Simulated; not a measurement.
# Mg_i (void) (0) in a 72-atom cell of GaN (P6_3mc)

Aim: the structure, spin and electronic states of Mg_i (void) in GaN (P6_3mc) with charge 0. The model is a cell of 72 host atoms with 1 Mg put in.

Main program and level: unnamed code; plane-wave PAW DFT, r2SCAN; relaxation and single points of a defect supercell.

**1. The structure**

The cell holds 73 atoms: 36 Ga, 36 N and 1 Mg. Its edges and angles: a = 9.550 Å, b = 9.550 Å, c = 10.368 Å, α = 90.0°, β = 90.0°, γ = 120.0°. It derives from GaN (space group P6_3mc). Nearest the centre at fractional (0.667, 0.667, 0.094): Mg73 at 0.00 Å, N68 at 2.08 Å, Ga70 at 2.08 Å, N60 at 2.08 Å, Ga62 at 2.08 Å, N36 at 2.08 Å, Ga38 at 2.08 Å, N71 at 2.45 Å.

Coordinates:

```xyz
73
Lattice="9.5498 0.0000 0.0000 -4.7749 8.2704 0.0000 0.0000 0.0000 10.3677" Properties=species:S:1:pos:R:3 pbc="T T T"
Ga    1.5916    0.9189    2.5873
Ga    0.0000    1.8379    5.1792
N     1.5916    0.9189    4.5405
N     0.0000    1.8379    1.9486
Ga    1.5916    0.9189    7.7711
Ga    0.0000    1.8379   10.3630
N     1.5916    0.9189    9.7243
N     0.0000    1.8379    7.1324
Ga    0.0000    3.6757    2.5873
Ga   -1.5916    4.5947    5.1792
N     0.0000    3.6757    4.5405
N    -1.5916    4.5947    1.9486
Ga    0.0000    3.6757    7.7711
Ga   -1.5916    4.5947   10.3630
N     0.0000    3.6757    9.7243
N    -1.5916    4.5947    7.1324
Ga   -1.5916    6.4325    2.5873
Ga   -3.1833    7.3515    5.1792
N    -1.5916    6.4325    4.5405
N    -3.1833    7.3515    1.9486
Ga   -1.5916    6.4325    7.7711
Ga   -3.1833    7.3515   10.3630
N    -1.5916    6.4325    9.7243
N    -3.1833    7.3515    7.1324
Ga    4.7749    0.9189    2.5873
Ga    3.1833    1.8379    5.1792
N     4.7749    0.9189    4.5405
N     3.1833    1.8379    1.9486
Ga    4.7749    0.9189    7.7711
Ga    3.1833    1.8379   10.3630
N     4.7749    0.9189    9.7243
N     3.1833    1.8379    7.1324
Ga    3.1833    3.6757    2.5873
Ga    1.5916    4.5947    5.1792
N     3.1833    3.6757    4.5405
N     1.5916    4.5947    1.9486
Ga    3.1833    3.6757    7.7711
Ga    1.5916    4.5947   10.3630
N     3.1833    3.6757    9.7243
N     1.5916    4.5947    7.1324
Ga    1.5916    6.4325    2.5873
Ga    0.0000    7.3515    5.1792
N     1.5916    6.4325    4.5405
N     0.0000    7.3515    1.9486
Ga    1.5916    6.4325    7.7711
Ga    0.0000    7.3515   10.3630
N     1.5916    6.4325    9.7243
N     0.0000    7.3515    7.1324
Ga    7.9582    0.9189    2.5873
Ga    6.3665    1.8379    5.1792
N     7.9582    0.9189    4.5405
N     6.3665    1.8379    1.9486
Ga    7.9582    0.9189    7.7711
Ga    6.3665    1.8379   10.3630
N     7.9582    0.9189    9.7243
N     6.3665    1.8379    7.1324
Ga    6.3665    3.6757    2.5873
Ga    4.7749    4.5947    5.1792
N     6.3665    3.6757    4.5405
N     4.7749    4.5947    1.9486
Ga    6.3665    3.6757    7.7711
Ga    4.7749    4.5947   10.3630
N     6.3665    3.6757    9.7243
N     4.7749    4.5947    7.1324
Ga    4.7749    6.4325    2.5873
Ga    3.1833    7.3515    5.1792
N     4.7749    6.4325    4.5405
N     3.1833    7.3515    1.9486
Ga    4.7749    6.4325    7.7711
Ga    3.1833    7.3515   10.3630
N     4.7749    6.4325    9.7243
N     3.1833    7.3515    7.1324
Mg    3.1833    5.5136    0.9720
```

The host's dielectric constants go in as inputs: (5.83, 5.83, 6.02) for the electrons alone, (10.10, 10.10, 11.19) with the ions, computed on the host (DFPT, PBEsol, on the r2SCAN cell), and a cell off the functional's own equilibrium shifts the ionic part.

The cell's shortest repeat is 9.5 Å.

The run is spin-polarised, with the moment locked to 2 μB.

**2. Relaxing the atoms, r2SCAN**

Random displacements of about 0.05 Å break the site symmetry at the start, so that the relaxation can reach a distorted minimum if there is one. Forces are taken at one point at (¼, ¼, ¼). The moment is locked at 2 μB to get this spin state; other moments, where tried, are runs of their own.

The input, q0_M2.relax/input.yaml:

```yaml
crystal:
  lattice:
    - [9.54981763, 0.0, 0.0]
    - [-4.77490882, 8.27038467, 0.0]
    - [0.0, 0.0, 10.36766323]
  atoms:
    - { symbol: Ga, position: [0.22222222, 0.11111111, 0.24955312] }
    - { symbol: Ga, position: [0.11111111, 0.22222222, 0.49955312] }
    - { symbol: "N", position: [0.22222222, 0.11111111, 0.43794688] }
    - { symbol: "N", position: [0.11111111, 0.22222222, 0.18794688] }
    - { symbol: Ga, position: [0.22222222, 0.11111111, 0.74955312] }
    - { symbol: Ga, position: [0.11111111, 0.22222222, 0.99955312] }
    - { symbol: "N", position: [0.22222222, 0.11111111, 0.93794688] }
    - { symbol: "N", position: [0.11111111, 0.22222222, 0.68794688] }
    - { symbol: Ga, position: [0.22222222, 0.44444444, 0.24955312] }
    - { symbol: Ga, position: [0.11111111, 0.55555556, 0.49955312] }
    - { symbol: "N", position: [0.22222222, 0.44444444, 0.43794688] }
    - { symbol: "N", position: [0.11111111, 0.55555556, 0.18794688] }
    - { symbol: Ga, position: [0.22222222, 0.44444444, 0.74955312] }
    - { symbol: Ga, position: [0.11111111, 0.55555556, 0.99955312] }
    - { symbol: "N", position: [0.22222222, 0.44444444, 0.93794688] }
    - { symbol: "N", position: [0.11111111, 0.55555556, 0.68794688] }
    - { symbol: Ga, position: [0.22222222, 0.77777778, 0.24955312] }
    - { symbol: Ga, position: [0.11111111, 0.88888889, 0.49955312] }
    - { symbol: "N", position: [0.22222222, 0.77777778, 0.43794688] }
    - { symbol: "N", position: [0.11111111, 0.88888889, 0.18794688] }
    - { symbol: Ga, position: [0.22222222, 0.77777778, 0.74955312] }
    - { symbol: Ga, position: [0.11111111, 0.88888889, 0.99955312] }
    - { symbol: "N", position: [0.22222222, 0.77777778, 0.93794688] }
    - { symbol: "N", position: [0.11111111, 0.88888889, 0.68794688] }
    - { symbol: Ga, position: [0.55555556, 0.11111111, 0.24955312] }
    - { symbol: Ga, position: [0.44444444, 0.22222222, 0.49955312] }
    - { symbol: "N", position: [0.55555556, 0.11111111, 0.43794688] }
    - { symbol: "N", position: [0.44444444, 0.22222222, 0.18794688] }
    - { symbol: Ga, position: [0.55555556, 0.11111111, 0.74955312] }
    - { symbol: Ga, position: [0.44444444, 0.22222222, 0.99955312] }
    - { symbol: "N", position: [0.55555556, 0.11111111, 0.93794688] }
    - { symbol: "N", position: [0.44444444, 0.22222222, 0.68794688] }
    - { symbol: Ga, position: [0.55555556, 0.44444444, 0.24955312] }
    - { symbol: Ga, position: [0.44444444, 0.55555556, 0.49955312] }
    - { symbol: "N", position: [0.55555556, 0.44444444, 0.43794688] }
    - { symbol: "N", position: [0.44444444, 0.55555556, 0.18794688] }
    - { symbol: Ga, position: [0.55555556, 0.44444444, 0.74955312] }
    - { symbol: Ga, position: [0.44444444, 0.55555556, 0.99955312] }
    - { symbol: "N", position: [0.55555556, 0.44444444, 0.93794688] }
    - { symbol: "N", position: [0.44444444, 0.55555556, 0.68794688] }
    - { symbol: Ga, position: [0.55555556, 0.77777778, 0.24955312] }
    - { symbol: Ga, position: [0.44444444, 0.88888889, 0.49955312] }
    - { symbol: "N", position: [0.55555556, 0.77777778, 0.43794688] }
    - { symbol: "N", position: [0.44444444, 0.88888889, 0.18794688] }
    - { symbol: Ga, position: [0.55555556, 0.77777778, 0.74955312] }
    - { symbol: Ga, position: [0.44444444, 0.88888889, 0.99955312] }
    - { symbol: "N", position: [0.55555556, 0.77777778, 0.93794688] }
    - { symbol: "N", position: [0.44444444, 0.88888889, 0.68794688] }
    - { symbol: Ga, position: [0.88888889, 0.11111111, 0.24955312] }
    - { symbol: Ga, position: [0.77777778, 0.22222222, 0.49955312] }
    - { symbol: "N", position: [0.88888889, 0.11111111, 0.43794688] }
    - { symbol: "N", position: [0.77777778, 0.22222222, 0.18794688] }
    - { symbol: Ga, position: [0.88888889, 0.11111111, 0.74955312] }
    - { symbol: Ga, position: [0.77777778, 0.22222222, 0.99955312] }
    - { symbol: "N", position: [0.88888889, 0.11111111, 0.93794688] }
    - { symbol: "N", position: [0.77777778, 0.22222222, 0.68794688] }
    - { symbol: Ga, position: [0.88888889, 0.44444444, 0.24955312] }
    - { symbol: Ga, position: [0.77777778, 0.55555556, 0.49955312] }
    - { symbol: "N", position: [0.88888889, 0.44444444, 0.43794688] }
    - { symbol: "N", position: [0.77777778, 0.55555556, 0.18794688] }
    - { symbol: Ga, position: [0.88888889, 0.44444444, 0.74955312] }
    - { symbol: Ga, position: [0.77777778, 0.55555556, 0.99955312] }
    - { symbol: "N", position: [0.88888889, 0.44444444, 0.93794688] }
    - { symbol: "N", position: [0.77777778, 0.55555556, 0.68794688] }
    - { symbol: Ga, position: [0.88888889, 0.77777778, 0.24955312] }
    - { symbol: Ga, position: [0.77777778, 0.88888889, 0.49955312] }
    - { symbol: "N", position: [0.88888889, 0.77777778, 0.43794688] }
    - { symbol: "N", position: [0.77777778, 0.88888889, 0.18794688] }
    - { symbol: Ga, position: [0.88888889, 0.77777778, 0.74955312] }
    - { symbol: Ga, position: [0.77777778, 0.88888889, 0.99955312] }
    - { symbol: "N", position: [0.88888889, 0.77777778, 0.93794688] }
    - { symbol: "N", position: [0.77777778, 0.88888889, 0.68794688] }
    - { symbol: Mg, position: [0.666667, 0.666667, 0.09375] }
  host:
    repeats: [3, 3, 2]
    atoms:
      - { symbol: Ga, position: [0.66666667, 0.33333333, 0.49910624] }
      - { symbol: Ga, position: [0.33333333, 0.66666667, 0.99910624] }
      - { symbol: "N", position: [0.66666667, 0.33333333, 0.87589376] }
      - { symbol: "N", position: [0.33333333, 0.66666667, 0.37589376] }
basis:
  ecutwfc: 500
  xc_grid: 2
hamiltonian:
  xc: r2scan
  pseudopotentials: { kind: paw, paw: { folder: soft_1 } }
kpoints:
  mp_grid: { grid: [1, 1, 1], shift: [0.25, 0.25, 0.25] }
magnetization:
  spin_polarized: true
  initial_magnetization: 2
  spin_locking: { lock_magnetization: hard }
scf:
  occupations: { method: fixed }
  max_iter: 80
output:
  forces: true
  charged_corrections:
    epsilon: [5.83, 5.83, 6.02]
    static_epsilon: [10.1, 10.1, 11.19]
    defect_position: [0.666667, 0.666667, 0.09375]
relax:
  f_tol: 0.02
  max_steps: 80
  random_displacement: { amplitude: 0.05, seed: 1713 }
checkpoint:
  write: "../q0_M2.relax.run"
  compress: false
  write_wavefunctions: true
  write_every: 100000
```

The run is started by

```console
$ dft run input.yaml --threads 4 --pin off --max-ram 15073MiB --backend cpu --events-out ev --progress --plain --runs-dir out
```

Numbers of over 12 decimals in the logs are rounded to 6 here.

Log:

```text
[... repeated set-up lines and file paths are left out, and long positions are rounded to six places ...]
Warning: This run holds its total moment fixed (magnetization.spin_locking.lock_magnetization: hard) and mixes its density by anderson or broyden (scf.mixing.algorithm, typed or taken by auto). [...]
Engine: dft, aarch64-unknown-linux-gnu
Pseudopotentials: kind: paw
Pseudopotential: Ga, paw, valence charge 13, recommended cutoff 500 eV (meta_gga), soft_1/Ga.paw
Pseudopotential: N, paw, valence charge 5, recommended cutoff 500 eV (meta_gga), soft_1/N.paw
Pseudopotential: Mg, paw, valence charge 10, recommended cutoff 500 eV (meta_gga), soft_1/Mg.paw
Functional definition: r2SCAN
  parameter k0 = 0.174
  parameter k1 = 0.065
  parameter a1 = 4.9479
  exchange = r2scan_x(k0 = k0, k1 = k1, a1 = a1)
  correlation = r2scan_c
Crystal: 73 atoms, lattice volume = 818.845 Å³
Basis set: ecut = 500 eV, 20899 PW (Γ), exchange–correlation on 144×144×160 points (8 copies of the dense FFT grid, shifted against one another)
Bands: 403, of which v1, the nominal top of the filled ones, is band 329 counted from 1 (328 counted from 0)
Symmetry: 1 space group operations
k-points: 1
Non-local potential: Ga, projectors of the file, l = 0: 2, l = 1: 2, l = 2: 3, l = 3: 1
Non-local potential: N, projectors of the file, l = 0: 2, l = 1: 2, l = 2: 1
Non-local potential: Mg, projectors of the file, l = 0: 3, l = 1: 2, l = 2: 1
PAW form: soft (Blöchl's): semilocal exchange-correlation on the pseudo side does not see the compensation charge
PAW frozen core: Ga, regenerated for the run's functional (the file was generated under x = pbe(κ = 0.804, μ = 0.219515), c = pbe(β = 0.066725))
PAW frozen core: N, regenerated for the run's functional (the file was generated under x = pbe(κ = 0.804, μ = 0.219515), c = pbe(β = 0.066725))
PAW frozen core: Mg, regenerated for the run's functional (the file was generated under x = pbe(κ = 0.804, μ = 0.219515), c = pbe(β = 0.066725))
PAW one-centre angular grid: Ga, 590 points (default); XC on 160 Gauss nodes
PAW one-centre angular grid: N, 302 points (default); XC on 160 Gauss nodes
PAW one-centre angular grid: Mg, 302 points (default); XC on 224 Gauss nodes
Initial density: superposition of atomic densities (chi_scale 0.1, normalization cell, long waves kept (reshape's long-wave potential 0.30 eV rms))
Starting moments: Σ|m| = 2 μB on 73 of 73 sites
Initial wavefunctions: pseudopotential atomic-orbital guess
Functional: x = r2scan, c = r2scan; τ floored in thin density (d = 2e-4 eV/Å³)
SCF iter   1: F=—  HF=-152282.662148 eV  |F-HF|=—  |Δ(HF+E_count)|=         —  Δρ=5.84e-2 (↑5.57e-2 ↓5.84e-2)  dr2=8.88e1  dr2_τ=2.54e0  dr2_m=1.69e-1  M=2.000 μB ∫|m|=2.034 μB  β_m=1.20  ethr=3.10e-3  ⟨swp⟩=5.0  Hψ=2267  notcnv=0  defer=142
preconditioner: auto → Resta (q_TF=auto, 2.631 Å⁻¹)  ε∞=4.4  [insulator: Δε(μ)=0.390 eV  Ē_g=17.876 eV  n_scr=236 (ndim 8)  ℏωp=33.1 eV  f_vac=0.000  ε∞_Penn≈4.4]
spin=Collinear: Resta preconditioning applied to the charge; magnetization (m = ρ↑ − ρ↓) channel mixes plain (no charge-response kernel on spin).
SCF iter   2: F=—  HF=-152268.360009 eV  |F-HF|=—  |Δ(HF+E_count)|=    1.43e1  Δρ=3.67e-2 (↑3.67e-2 ↓3.60e-2)  dr2=3.31e1  dr2_τ=1.23e-1  dr2_m=4.64e-3  M=2.000 μB ∫|m|=2.169 μB  β_m=1.20  ethr=3.10e-3  ⟨swp⟩=2.0  Hψ=1507  notcnv=0  defer=140  κ⁻¹=1.0e0(r=1)
SCF iter   3: F=—  HF=-152265.532118 eV  |F-HF|=—  |Δ(HF+E_count)|=    2.83e0  Δρ=1.69e-2 (↑1.61e-2 ↓1.69e-2)  dr2=5.21e0  dr2_τ=2.99e-2  dr2_m=8.75e-3  M=2.000 μB ∫|m|=2.218 μB  β_m=1.20  ethr=3.10e-3  ⟨swp⟩=3.0  Hψ=1320  notcnv=0  defer=141  κ⁻¹=8.4e-2(r=2)
SCF iter   4: F=—  HF=-152265.527207 eV  |F-HF|=—  |Δ(HF+E_count)|=   4.91e-3  Δρ=9.23e-3 (↑9.23e-3 ↓8.96e-3)  dr2=1.53e0  dr2_τ=1.49e-2  dr2_m=2.18e-3  M=2.000 μB ∫|m|=2.191 μB  β_m=1.20  ethr=7.92e-4  ⟨swp⟩=2.0  Hψ=891  notcnv=0  defer=141  κ⁻¹=1.2e-2(r=3)
SCF iter   5: F=—  HF=-152265.460460 eV  |F-HF|=—  |Δ(HF+E_count)|=   6.67e-2  Δρ=2.20e-3 (↑2.20e-3 ↓2.08e-3)  dr2=1.67e-1  dr2_τ=8.60e-4  dr2_m=2.37e-3  M=2.000 μB ∫|m|=2.184 μB  β_m=1.20  ethr=2.32e-4  ⟨swp⟩=3.0  Hψ=1105  notcnv=0  defer=143  κ⁻¹=1.0e-3(r=4)
SCF iter   6: F=—  HF=-152265.489525 eV  |F-HF|=—  |Δ(HF+E_count)|=   2.91e-2  Δρ=1.78e-3 (↑1.40e-3 ↓1.78e-3)  dr2=4.78e-2  dr2_τ=3.12e-4  dr2_m=9.24e-4  M=2.000 μB ∫|m|=2.201 μB  β_m=1.20  ethr=2.54e-5  ⟨swp⟩=2.5  Hψ=1108  notcnv=0  defer=144  κ⁻¹=6.5e-4(r=5)
SCF iter   7: F=—  HF=-152265.512257 eV  |F-HF|=—  |Δ(HF+E_count)|=   2.27e-2  Δρ=1.05e-3 (↑1.05e-3 ↓9.51e-4)  dr2=1.57e-2  dr2_τ=8.83e-5  dr2_m=1.13e-4  M=2.000 μB ∫|m|=2.198 μB  β_m=1.20  ethr=7.27e-6  ⟨swp⟩=3.0  Hψ=1330  notcnv=0  defer=144  κ⁻¹=1.1e-4(r=6)
SCF iter   8: F=—  HF=-152265.518863 eV  |F-HF|=—  |Δ(HF+E_count)|=   6.61e-3  Δρ=4.49e-4 (↑4.34e-4 ↓4.49e-4)  dr2=3.66e-3  dr2_τ=1.98e-5  dr2_m=3.92e-5  M=2.000 μB ∫|m|=2.192 μB  β_m=1.20  ethr=2.39e-6  ⟨swp⟩=2.5  Hψ=1323  notcnv=0  defer=144  κ⁻¹=2.2e-5(r=7)
SCF iter   9: F=—  HF=-152265.519979 eV  |F-HF|=—  |Δ(HF+E_count)|=   1.12e-3  Δρ=1.63e-4 (↑1.63e-4 ↓1.55e-4)  dr2=4.82e-4  dr2_τ=4.41e-6  dr2_m=2.49e-5  M=2.000 μB ∫|m|=2.195 μB  β_m=1.20  ethr=5.56e-7  ⟨swp⟩=2.0  Hψ=1244  notcnv=0  defer=144  κ⁻¹=7.6e-6(r=8)
[...]
relax step  16: F+E_penalty+E_count = -152270.53679447 eV  Δ(F+E_penalty+E_count) = -7.977e-3 eV  max|allowed force component| = 1.264e-1 eV/Å  Δτ_max = 0.0659 Å  (8 SCF iters, dr2 threshold 6.98e-6 eV, accepted)
relax step  17: F+E_penalty+E_count = -152270.54345075 eV  Δ(F+E_penalty+E_count) = -6.656e-3 eV  max|allowed force component| = 5.322e-2 eV/Å  Δτ_max = 0.0127 Å  (7 SCF iters, dr2 threshold 2.82e-6 eV, accepted)
relax step  18: F+E_penalty+E_count = -152270.54456424 eV  Δ(F+E_penalty+E_count) = -1.113e-3 eV  max|allowed force component| = 2.728e-2 eV/Å  Δτ_max = 0.0070 Å  (7 SCF iters, dr2 threshold 5.02e-7 eV, accepted)
[...]
relax step  19: F+E_penalty+E_count = -152270.54507101 eV  Δ(F+E_penalty+E_count) = -5.068e-4 eV  max|allowed force component| = 1.903e-2 eV/Å  Δτ_max = 0.0106 Å  (8 SCF iters, accepted)
NSCF: frozen V_eff on 1 k-points
the band table was solved once a step of the walk had ended and its energy, with any forces and stress, was formed, with the checks that follow a solve (3045 applications of the Hamiltonian). They found nothing against the state; [...]
iter 1 solved again at ethr=5.19e-12 eV; its pass at ethr=3.10e-3 eV (dr2=3.41e-8 eV) is discarded
SCF iter   1: F=—  HF=-152270.545071 eV  |F-HF|=—  |Δ(HF+E_count)|=         —  Δρ=1.16e-6 (↑1.09e-6 ↓1.16e-6)  dr2=3.40e-8  dr2_τ=1.86e-10  dr2_m=4.35e-10  M=2.000 μB ∫|m|=2.195 μB  β_m=1.20  ethr=5.19e-12  ⟨swp⟩=2.0  Hψ=2885  notcnv=0
SCF iter   2: F=-152270.545071 eV  HF=-152270.545071 eV  |F-HF|=4.32e-8  |Δ(HF+E_count)|=   4.39e-8  Δρ=8.33e-7 (↑8.03e-7 ↓8.33e-7)  dr2=1.89e-8  dr2_τ=9.23e-11  dr2_m=2.63e-11  M=2.000 μB ∫|m|=2.195 μB  ethr=5.16e-12  ⟨swp⟩=3.0  Hψ=1475  notcnv=0
SCF 20 converged in 2 iterations: F = -152270.545071 eV  dr2 = 1.89e-8
NSCF: frozen V_eff on 1 k-points
the band table was solved once a step of the walk had ended and its energy, with any forces and stress, was formed, with the checks that follow a solve (2256 applications of the Hamiltonian). They found nothing against the state; [...]
SCF converged after 2 iterations
Stability not checked: this state was not tested for a lower state beside it, because the mixer in use, unlike msr1, does not test its closes by its own steps (another_mixer; see scf.mixing.algorithm and scf.lower_state_search)
Magnetization: 2.0000 μB (330.0000 up, 328.0000 down)
Absolute magnetization: 2.1540 μB (∫|ρ↑−ρ↓|, with the PAW one-centre terms)
Spin contamination: 0.0046 ħ² per cell (⟨S²⟩ above its minimum at these occupations)
Per-site moments (μB) at R_I (Å): [(0.00130939, 0.799228), (0.00126007, 0.798855), (0.014488, 0.799525), [... 70 left out ...]
Free energy (F): -152270.545071 eV
Harris-Foulkes:  -152270.545071 eV  (|F-HF|=4.32e-8)
Internal energy: -152270.545071 eV  (E = F + TS)
E sigma→0 (E₀):  -152270.545071 eV
Fermi energy:    13.480841 (↑ 13.535660, ↓ 9.370938) eV
--- Per-component energies (eV) ---
  E_band       = -729.363822
  E_kinetic    = 8750.604381
  E_local      = -52078.553080  (includes V_loc(G=0)·N_el)
  E_nonlocal   = -1717.262758
  E_hartree    = 32721.947444
  E_xc         = -4208.282070
  E_vxc        = -5095.033232  (∫ρ·V_xc dr)
  E_paw        = -77383.038915  (= ΣΔE_a)
  E_vpaw       = -16311.232643  (= ΣTr[D̂ρ^β])
  E_aug_tail   = 0.000964  (compensation charges beyond the density's cutoff)
  E_vtau       = 278.218516  (kinetic-family band-sum trace: ∫τ·v_τ [+ j·A + Jᵃ·Aᵃ] dr)
  E_ewald      = -58331.360144
  E_core_change = -24.600893  (= ΣΔE_core)
  E_smearing   = -0.000000  (= −TS)
  E_closure    = -0.000000  (closes the sum)
  Σ components = -152270.545071   (vs F -152270.545071, Δ=0.00e0)
--- Forces (eV/Å), atoms counted from 1 ---
  atom   1  Ga    -0.00144434     0.00134787    -0.00358424
  atom   2  Ga     0.00001275     0.00220654     0.00013596
  [... 33 atoms left out ...]
  atom  36  N     -0.00554448     0.00085259    -0.01897585
  [... 1 atom left out ...]
  atom  38  Ga    -0.00009254    -0.01295958     0.01089044
  [... 2 atoms left out ...]
  atom  41  Ga     0.00277483     0.00341805     0.00054138
  [... 18 atoms left out ...]
  atom  60  N      0.00265871    -0.00318377    -0.00091085
  [... 1 atom left out ...]
  atom  62  Ga    -0.00594213    -0.00594711     0.00587383
  [... 2 atoms left out ...]
  atom  65  Ga     0.00018569     0.00220807    -0.00069705
  [... 2 atoms left out ...]
  atom  68  N     -0.00324820     0.00072441     0.01365301
  [... 1 atom left out ...]
  atom  70  Ga    -0.00578545     0.00186574    -0.00109300
  atom  71  N      0.00196660    -0.00271184    -0.00397974
  [... 1 atom left out ...]
  atom  73  Mg     0.01810763     0.00830272    -0.00422435
  max |Σ_I F_I| component: 3.73e-3 eV/Å
--- Band table (eV) ---
  k-point 0 ↑: bands = ["-67.7566", "-32.9026", "-32.8891", "-32.8617", [... 395 left out ...] "18.9237", "19.0531", "19.2251", "19.3804"]
  k-point 0 ↓: bands = ["-67.7556", "-32.9011", "-32.8878", "-32.8602", [... 395 left out ...] "18.9848", "19.1164", "19.2796", "19.4615"]
--- Relaxed structure (19 steps of the walk, 17 accepted, 0 SCFs on fresh bases) ---
  F+E_penalty+E_count = -152270.54507101 eV   max|allowed force component| = 1.903e-2 eV/Å
  atoms:
    - { symbol: Ga, position: [0.221878, 0.111154, 0.250305] }
    - { symbol: Ga, position: [0.110287, 0.221007, 0.496025] }
    [... 33 atoms left out ...]
    - { symbol: N, position: [0.450339, 0.560827, 0.196998] }
    [... 1 atom left out ...]
    - { symbol: Ga, position: [0.399668, 0.506453, 0.994463] }
    [... 2 atoms left out ...]
    - { symbol: Ga, position: [0.551135, 0.785387, 0.262199] }
    [... 18 atoms left out ...]
    - { symbol: N, position: [0.774157, 0.558293, 0.183577] }
    [... 1 atom left out ...]
    - { symbol: Ga, position: [0.792900, 0.546666, 0.986641] }
    [... 2 atoms left out ...]
    - { symbol: Ga, position: [0.898047, 0.783400, 0.256255] }
    [... 2 atoms left out ...]
    - { symbol: N, position: [0.774851, 0.885210, 0.184263] }
    [... 1 atom left out ...]
    - { symbol: Ga, position: [0.790293, 0.914548, 0.984970] }
    - { symbol: N, position: [0.885069, 0.776513, 0.941383] }
    [... 1 atom left out ...]
    - { symbol: Mg, position: [0.655455, 0.664845, 0.089643] }
```

Run time: 24 min. Hardware: 4 threads of Arm Neoverse V1, shared host; peak memory 5 GiB; 1.6 h of CPU time.

(Part 1 of 2 ends here.)

[Logs are printed without paths, hosts, clocks, repeated set-up lines and the standing remarks that a program may print on its own settings, such as how far it seeks lower states.]

[Hosts, paths, dates, database ids (printed as entryN), source tags and the programs' standing remarks are cut or masked in the printed files.]

[A defect's name tells the site on which it was built; relaxed atoms can leave that site.]

[For some hosts the program warned that the k-mesh of the response run may be too coarse for force constants and the static dielectric constant; such warnings are not shown here.]
